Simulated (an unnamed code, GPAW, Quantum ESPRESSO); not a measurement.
# Bands by layer and vacuum level of monolayer TlF, part 5 of 6

How far below the vacuum do the levels of monolayer TlF lie, and where along the normal do they sit?

unnamed code, Quantum ESPRESSO 7.5 and GPAW 26.7.0; DFT, PBEsol, plane-wave PAW, default files, scalar-relativistic (the session's first sound run).

So far, gap on the k-mesh (eV): step 3 (relaxation, PBEsol) 2.80; step 4 (bands by layer, PBEsol) 2.80; step 5 (with spin–orbit coupling, PBEsol spin-orbit) 2.66; step 6 (the same cell in Quantum ESPRESSO) 2.79.

## Step 9: Quantum ESPRESSO: bands

Level of this step: DFT, PBEsol, plane waves, ultrasoft GBRV pseudopotentials, scalar-relativistic (Quantum ESPRESSO).

The bands are solved at chosen points on the fixed potential, and their plane-wave coefficients give each state's share by layer.

bands.in reads:

```
&control
  calculation = 'bands'
  prefix = 'pes'
  outdir = './tmp'
  pseudo_dir = './pp'
  verbosity = 'high'
/
&system
  ibrav = 0
  nat = 2
  ntyp = 2
  ecutwfc = 40.0
  ecutrho = 200.0
  occupations = 'smearing'
  nbnd = 18
  smearing = 'fd'
  degauss = 0.00147
/
&electrons
  conv_thr = 2e-09
  mixing_beta = 0.3
  electron_maxstep = 120
  mixing_mode = 'local-TF'
  diago_full_acc = .true.
/
ATOMIC_SPECIES
Tl 204.3800 tl_pbesol_v1.2.uspp.F.UPF
F 18.9984 f_pbesol_v1.4.uspp.F.UPF
CELL_PARAMETERS angstrom
 3.775825241 -0.000000000 0.000000000
 -0.222641726 3.769255485 0.000000000
 0.000000000 0.000000000 15.000000000
ATOMIC_POSITIONS crystal
Tl 0.500000000 0.500000000 0.500000000
F 0.000000000 0.000000000 0.500000000
K_POINTS crystal
48
 0.50000000 0.00000000 0.00000000 1
 0.45833333 0.00000000 0.00000000 1
 0.41666667 0.00000000 0.00000000 1
 0.37500000 0.00000000 0.00000000 1
 0.33333333 0.00000000 0.00000000 1
 0.29166667 0.00000000 0.00000000 1
 ! [... 40 more points ...]
 0.05555556 0.05555556 0.00000000 1
 0.02777778 0.02777778 0.00000000 1
```

The run is started by

```console
OMP_NUM_THREADS=1 mpirun -n 8 pw.x -nk 8 -in bands.in > bands.out
```

The program printed:

```text
[banner, memory and clock lines left out]
Program PWSCF v.7.5 starts

          URL

     Atomic positions and unit cell read from directory:
     ./tmp/pes.save/

     Message from routine setup:
     using ibrav=0 with symmetry is DISCOURAGED, use correct ibrav instead

     G-vector sticks info

     bravais-lattice index     =            0
     lattice parameter (alat)  =       7.1353  a.u.
     unit-cell volume          =    1440.6395 (a.u.)^3
     number of atoms/cell      =            2
     number of atomic types    =            2
     number of electrons       =        20.00
     number of Kohn-Sham states=           18
     kinetic-energy cutoff     =      40.0000  Ry
     charge density cutoff     =     200.0000  Ry
     Exchange-correlation= SLA  PW   PSX  PSC
                           (   1   4  10   8   0   0   0)

     celldm(1)=   7.135276  celldm(2)=   0.000000  celldm(3)=   0.000000
     celldm(4)=   0.000000  celldm(5)=   0.000000  celldm(6)=   0.000000

     crystal axes: (cart. coord. in units of alat)
               a(1) = (   1.000000  -0.000000   0.000000 )
               a(2) = (  -0.058965   0.998260   0.000000 )
               a(3) = (   0.000000   0.000000   3.972641 )

     reciprocal axes: (cart. coord. in units 2 pi/alat)
               b(1) = (  1.000000  0.059068 -0.000000 )
               b(2) = (  0.000000  1.001743 -0.000000 )
               b(3) = ( -0.000000 -0.000000  0.251722 )

     PseudoPot. # 1 for Tl read from file:
     ./pp/tl_pbesol_v1.2.uspp.F.UPF
     Pseudo is Ultrasoft + core correction, Zval = 13.0
     Generated by new atomic code, or converted to UPF format
     Using radial grid of  899 points,  6 beta functions with:
                l(1) =   0
                l(2) =   0
                l(3) =   1
                l(4) =   1
                l(5) =   2
                l(6) =   2
     Q(r) pseudized with  6 coefficients,  rinner =    1.100   1.100   1.100
                                                       1.100   1.100

     PseudoPot. # 2 for F  read from file:
     ./pp/f_pbesol_v1.4.uspp.F.UPF
     Pseudo is Ultrasoft, Zval =  7.0
     Generated by new atomic code, or converted to UPF format
     Using radial grid of  799 points,  4 beta functions with:
                l(1) =   0
                l(2) =   0
                l(3) =   1
                l(4) =   1
     Q(r) pseudized with  8 coefficients,  rinner =    0.950   0.950   0.950

     atomic species   valence    mass     pseudopotential
     Tl               13.00   204.38000     Tl( 1.00)
     F                 7.00    18.99840     F ( 1.00)

      4 Sym. Ops., with inversion, found

                                    s                        frac. trans.

      isym =  1     identity

 cryst.   s( 1) = (     1          0          0      )
                  (     0          1          0      )
                  (     0          0          1      )

 cart.    s( 1) = (  1.0000000  0.0000000  0.0000000 )
                  (  0.0000000  1.0000000  0.0000000 )
                  (  0.0000000  0.0000000  1.0000000 )

      isym =  2     180 deg rotation - cart. axis [0,0,1]

 cryst.   s( 2) = (    -1          0          0      )
                  (     0         -1          0      )
                  (     0          0          1      )

 cart.    s( 2) = ( -1.0000000 -0.0000000  0.0000000 )
                  (  0.0000000 -1.0000000  0.0000000 )
                  (  0.0000000  0.0000000  1.0000000 )

      isym =  3     inversion

 cryst.   s( 3) = (    -1          0          0      )
                  (     0         -1          0      )
                  (     0          0         -1      )

 cart.    s( 3) = ( -1.0000000 -0.0000000  0.0000000 )
                  (  0.0000000 -1.0000000  0.0000000 )
                  (  0.0000000  0.0000000 -1.0000000 )

      isym =  4     inv. 180 deg rotation - cart. axis [0,0,1]

 cryst.   s( 4) = (     1          0          0      )
                  (     0          1          0      )
                  (     0          0         -1      )

 cart.    s( 4) = (  1.0000000  0.0000000  0.0000000 )
                  (  0.0000000  1.0000000  0.0000000 )
                  (  0.0000000  0.0000000 -1.0000000 )

   Cartesian axes

     site n.     atom                  positions (alat units)
         1        Tl     tau(   1) = (   0.4705175   0.4991300   1.9863207  )
         2        F      tau(   2) = (   0.0000000   0.0000000   1.9863207  )

   Crystallographic axes

     site n.     atom                  positions (cryst. coord.)
         1        Tl     tau(   1) = (  0.5000000  0.5000000  0.5000000  )
         2        F      tau(   2) = (  0.0000000  0.0000000  0.5000000  )

     number of k points=    48  Fermi-Dirac smearing, width (Ry)=  0.0015
                       cart. coord. in units 2pi/alat
        k(    1) = (   0.5000000   0.0295339   0.0000000), wk =   0.0416667
        k(    2) = (   0.4583333   0.0270728   0.0000000), wk =   0.0416667
        k(    3) = (   0.4166667   0.0246116   0.0000000), wk =   0.0416667
        k(    4) = (   0.3750000   0.0221504   0.0000000), wk =   0.0416667
        k(    5) = (   0.3333333   0.0196893   0.0000000), wk =   0.0416667
        k(    6) = (   0.2916667   0.0172281   0.0000000), wk =   0.0416667
        k(    7) = (   0.2500000   0.0147670   0.0000000), wk =   0.0416667
        k(    8) = (   0.2083333   0.0123058   0.0000000), wk =   0.0416667
        k(    9) = (   0.1666667   0.0098446   0.0000000), wk =   0.0416667
        k(   10) = (   0.1250000   0.0073835   0.0000000), wk =   0.0416667
        k(   11) = (   0.0833333   0.0049223   0.0000000), wk =   0.0416667
        k(   12) = (   0.0416667   0.0024612   0.0000000), wk =   0.0416667
        k(   13) = (   0.0000000   0.0000000   0.0000000), wk =   0.0416667
        k(   14) = (   0.0277778  -0.0261854   0.0000000), wk =   0.0416667
        k(   15) = (   0.0555556  -0.0523708   0.0000000), wk =   0.0416667
        k(   16) = (   0.0833333  -0.0785563   0.0000000), wk =   0.0416667
[...]
cryst. coord.
[...]
k(   41) = (   0.2222222   0.2222222   0.0000000), wk =   0.0416667
        k(   42) = (   0.1944444   0.1944444   0.0000000), wk =   0.0416667
        k(   43) = (   0.1666667   0.1666667   0.0000000), wk =   0.0416667
        k(   44) = (   0.1388889   0.1388889   0.0000000), wk =   0.0416667
        k(   45) = (   0.1111111   0.1111111   0.0000000), wk =   0.0416667
        k(   46) = (   0.0833333   0.0833333   0.0000000), wk =   0.0416667
        k(   47) = (   0.0555556   0.0555556   0.0000000), wk =   0.0416667
        k(   48) = (   0.0277778   0.0277778   0.0000000), wk =   0.0416667

     Dense  grid:    68735 G-vectors     FFT dimensions: (  36,  36, 128)

     Smooth grid:    49269 G-vectors     FFT dimensions: (  30,  30, 120)

     Check: negative core charge=   -0.000005

     The potential is recalculated from file :
     ./tmp/pes.save/charge-density

     negative rho (up, down):  5.209E-02 0.000E+00
     Starting wfcs are   13 randomized atomic wfcs +    5 random wfcs

     Band Structure Calculation
     Davidson diagonalization with overlap

     Computing kpt #:     1  of     6 on this pool

     Computing kpt #:     2  of     6 on this pool

     Computing kpt #:     3  of     6 on this pool

     Computing kpt #:     4  of     6 on this pool

     Computing kpt #:     5  of     6 on this pool

     Computing kpt #:     6  of     6 on this pool

     ethr =  1.00E-11,  avg # of iterations = 57.8

     End of band structure calculation

          k = 0.5000 0.0295 0.0000 (  6170 PWs)   bands (ev):

   -23.3988 -12.5491 -12.4654 -12.3554 -12.3487 -12.2529  -7.8556  -4.8809
    -4.7899  -2.8198   0.2145   0.7463   4.1337   4.1516   4.2403   5.1171
     5.3606   5.4418

          k = 0.4583 0.0271 0.0000 (  6158 PWs)   bands (ev):

   -23.3998 -12.5474 -12.4637 -12.3554 -12.3454 -12.2561  -7.8473  -4.8863
    -4.7994  -2.8864   0.3091   0.7266   3.7647   4.1168   4.6385   5.0447
     5.1164   5.5206

          k = 0.4167 0.0246 0.0000 (  6159 PWs)   bands (ev):

   -23.4027 -12.5426 -12.4591 -12.3556 -12.3360 -12.2656  -7.8221  -4.9023
    -4.8274  -3.0656   0.5713   0.6710   3.3839   4.0052   4.6498   5.1537
     5.1682   5.5634

          k = 0.3750 0.0222 0.0000 (  6156 PWs)   bands (ev):

   -23.4074 -12.5351 -12.4518 -12.3559 -12.3211 -12.2804  -7.7797  -4.9277
    -4.8717  -3.3157   0.5887   0.9564   3.0408   3.8288   4.3186   5.3153
     5.5811   5.7143

          k = 0.3333 0.0197 0.0000 (  6145 PWs)   bands (ev):

   -23.4134 -12.5255 -12.4423 -12.3561 -12.3068 -12.2945  -7.7197  -4.9606
    -4.9292  -3.6016   0.4908   1.4211   2.7407   3.6234   4.0205   5.5235
     5.6713   6.2579

          k = 0.2917 0.0172 0.0000 (  6147 PWs)   bands (ev):

   -23.4205 -12.5147 -12.4314 -12.3563 -12.3255 -12.2753  -7.6418  -4.9989
    -4.9962  -3.9004   0.3874   1.9080   2.5105   3.4173   3.7668   5.7167
     5.7501   6.7955

          k = 0.2500 0.0148 0.0000 (  6146 PWs)   bands (ev):

   -23.4280 -12.5034 -12.4198 -12.3563 -12.3503 -12.2499  -7.5469  -5.0684
    -5.0398  -4.1981   0.2869   2.1031   2.6245   3.2261   3.5808   5.8130
     5.8311   6.6002

          k = 0.2083 0.0123 0.0000 (  6153 PWs)   bands (ev):

   -23.4355 -12.4925 -12.4088 -12.3753 -12.3558 -12.2238  -7.4366  -5.1421
    -5.0805  -4.4843   0.1950   1.9575   2.9779   3.0579   3.6023   5.8060
     5.9099   6.4086

          k = 0.1667 0.0098 0.0000 (  6150 PWs)   bands (ev):

[...]
5.9801   6.2559

          k = 0.1250 0.0074 0.0000 (  6160 PWs)   bands (ev):

[...]
6.0230   6.1612

          k = 0.0833 0.0049 0.0000 (  6158 PWs)   bands (ev):

[...]
5.9911   6.1799

          k = 0.0417 0.0025 0.0000 (  6152 PWs)   bands (ev):

[...]
5.9371   6.2799

          k = 0.0000 0.0000 0.0000 (  6151 PWs)   bands (ev):

[...]
5.8949   6.3639

          k = 0.0278-0.0262 0.0000 (  6157 PWs)   bands (ev):

[...]
5.9675   6.2404

          k = 0.0556-0.0524 0.0000 (  6159 PWs)   bands (ev):

[...]
5.9518   6.0492

          k = 0.0833-0.0786 0.0000 (  6145 PWs)   bands (ev):

[...]
k = 0.1111-0.1047 0.0000 (  6149 PWs)   bands (ev):

[...]
k = 0.1389-0.1309 0.0000 (  6139 PWs)   bands (ev):

[...]
k = 0.1667-0.1571 0.0000 (  6137 PWs)   bands (ev):

[...]
k = 0.1944-0.1833 0.0000 (  6137 PWs)   bands (ev):

[...]
k = 0.2222-0.2095 0.0000 (  6131 PWs)   bands (ev):

[...]
k = 0.2500-0.2357 0.0000 (  6154 PWs)   bands (ev):

[...]
k = 0.2778-0.2619 0.0000 (  6146 PWs)   bands (ev):

[...]
k = 0.3056-0.2880 0.0000 (  6148 PWs)   bands (ev):

[...]
k = 0.3333-0.3142 0.0000 (  6146 PWs)   bands (ev):

[...]
k = 0.3611-0.3404 0.0000 (  6156 PWs)   bands (ev):

[...]
k = 0.3889-0.3666 0.0000 (  6166 PWs)   bands (ev):

[...]
k = 0.4167-0.3928 0.0000 (  6166 PWs)   bands (ev):

[...]
k = 0.4444-0.4190 0.0000 (  6166 PWs)   bands (ev):

[...]
k = 0.4722-0.4452 0.0000 (  6168 PWs)   bands (ev):

[...]
k = 0.5000-0.4713 0.0000 (  6172 PWs)   bands (ev):

[...]
k = 0.4722 0.5009 0.0000 (  6162 PWs)   bands (ev):

[...]
k = 0.4444 0.4715 0.0000 (  6156 PWs)   bands (ev):

[...]
k = 0.4167 0.4420 0.0000 (  6158 PWs)   bands (ev):

[...]
k = 0.2222 0.2357 0.0000 (  6150 PWs)   bands (ev):

[...]
6.1924   7.1330

          k = 0.1944 0.2063 0.0000 (  6160 PWs)   bands (ev):

[...]
6.0782   6.8802

          k = 0.1667 0.1768 0.0000 (  6134 PWs)   bands (ev):

[...]
5.9615   6.6611

          k = 0.1389 0.1473 0.0000 (  6144 PWs)   bands (ev):

[...]
5.8522   6.4778

          k = 0.1111 0.1179 0.0000 (  6160 PWs)   bands (ev):

   -23.4418 -12.4705 -12.4125 -12.3923 -12.3605 -12.2074  -7.3221  -5.2956
    -5.1185  -4.6633   0.1056   1.7907   2.9032   3.0148   4.6640   5.0529
     5.7569   6.3337

          k = 0.0833 0.0884 0.0000 (  6174 PWs)   bands (ev):

   -23.4480 -12.4685 -12.4267 -12.3885 -12.3551 -12.1842  -7.2101  -5.2703
    -5.1506  -4.9678   0.0446   1.6733   2.7970   2.9156   5.0423   5.4571
     5.6797   6.2380

          k = 0.0556 0.0589 0.0000 (  6165 PWs)   bands (ev):

   -23.4528 -12.4671 -12.4367 -12.3856 -12.3508 -12.1645  -7.0912  -5.2527
    -5.2326  -5.1753   0.0017   1.5888   2.7214   2.8403   5.4058   5.6232
     5.7573   6.2211

          k = 0.0278 0.0295 0.0000 (  6157 PWs)   bands (ev):

   -23.4559 -12.4664 -12.4429 -12.3839 -12.3480 -12.1514  -6.9923  -5.4224
    -5.2424  -5.1910  -0.0237   1.5379   2.6761   2.7939   5.5889   5.6976
     5.8767   6.3063

     XML data file, pseudopotentials, collected wavefunctions

```

A(k,E), total over k along the path and E. Zero: valence-band maximum.

Ten even steps from '0' (0.01 eV⁻¹) to '9' (3.55 eV⁻¹), each cell a mean:
```
022364211467344332210004777521
002423666411410013456654431356
000333111233233576555332013311
002001333100013200000131000123
464100000001330000000002320000
310233333332000000000000023333
000000000000000000000000000000
000000000000000000000000000000
000000000000000000000000000000
000000000000000000000000000000
330000000000000000000000000000
003100000000231000000133320000
000320000023212310001300013000
777666323543333465456333333532
001136998654211012431123444699
000000000001233347764321000000
000000121000002331013200000002
000133222333332000000133333332
333200000000000000000000110000
000000000000000000000000000000
000000000000000000000000000000
000000000000000000000000000000
```
Columns: k along the path (Å⁻¹) from 0 to 3.19 (not evenly spaced); rows upwards: E (eV) from -7.16 to 6.24.

Peaks of A(k,E) at the labelled points: for each region the eleven nearest the zero at most, each over 6 % of that point's highest, and the highest may be left out; weight and spread sum the levels within three half widths or 0.3 eV, so near peaks share levels. Peaks of the spectral function, the first 40 of 60 rows:

```
point  weight on  E (eV)  A (1/eV)  weight near the peak  rms spread of levels (eV)
    S      total   -5.04     3.191                     1                          0
    S      total   -2.02     5.287                     2                      0.046
    S      total       0     3.204                     1                          0
    S      total    3.04     3.281                     1                          0
    S      total    3.56     3.294                     1                          0
    S        top   -5.04     0.667                 0.209                          0
    S        top   -2.06     0.861                 0.298                      0.037
    S        top       0     0.464                 0.144                          0
    S        top    3.04     0.962                 0.287                          0
    S        top    3.56     1.533                 0.472                          0
    S     middle   -5.04     1.856                 0.582                          0
    S     middle      -2     3.798                 1.405                      0.044
    S     middle       0     2.276                 0.711                          0
    S     middle    3.04     1.353                 0.424                          0
    Γ      total   -4.14     3.211                     1                          0
    Γ      total   -2.66     3.953                     3                      0.131
    Γ      total    -2.4     6.472                     3                      0.131
    Γ      total    2.78     3.199                     1                          0
    Γ      total    4.34     3.242                     1                          0
    Γ      total    5.52     4.767                     2                      0.059
    Γ        top   -4.14     0.791                 0.248                          0
    Γ        top   -2.66     0.375                 0.415                      0.113
    Γ        top   -2.38     1.069                 0.415                      0.113
    Γ        top    2.78     1.417                 0.445                          0
    Γ        top    4.34     0.484                 0.147                          0
    Γ        top    5.58     1.048                 0.414                      0.057
    Γ     middle   -4.14     1.627                 0.504                          0
    Γ     middle   -2.66     3.202                 2.169                      0.133
    Γ     middle   -2.42     4.358                 2.169                      0.133
    Γ     middle    2.78     0.268                 0.083                          0
    N      total   -3.24     4.887                     2                      0.057
    N      total   -2.48     3.463                     1                          0
    N      total   -2.06     3.401                     1                          0
    N      total    5.02     6.414                     2                      0.003
    N      total    5.68     3.309                     1                          0
    N        top   -3.22     0.516                 0.207                      0.057
    N        top   -2.48     0.799                 0.235                          0
    N        top   -2.06     0.785                 0.232                          0
    N        top    5.02     2.379                 0.744                      0.002
    N        top    5.68     0.935                 0.278                          0
```

Levels are drawn here with a half width of 0.1 eV, so heights of A(k,E) don't compare between steps with other widths.

(Part 5 of 6 ends here.)

[Logs are printed without paths, hosts, clocks, repeated set-up lines and the standing remarks that a program may print on its own settings, such as how far it seeks lower states.]

[Hosts, paths, dates, database ids (printed as entryN), source tags and the programs' standing remarks are cut or masked in the printed files.]

[Maps of the electrostatic potential energy from the unnamed code leave out the sawtooth potential of an applied field or a dipole correction, so their vacuum need not be flat; work functions include it.]
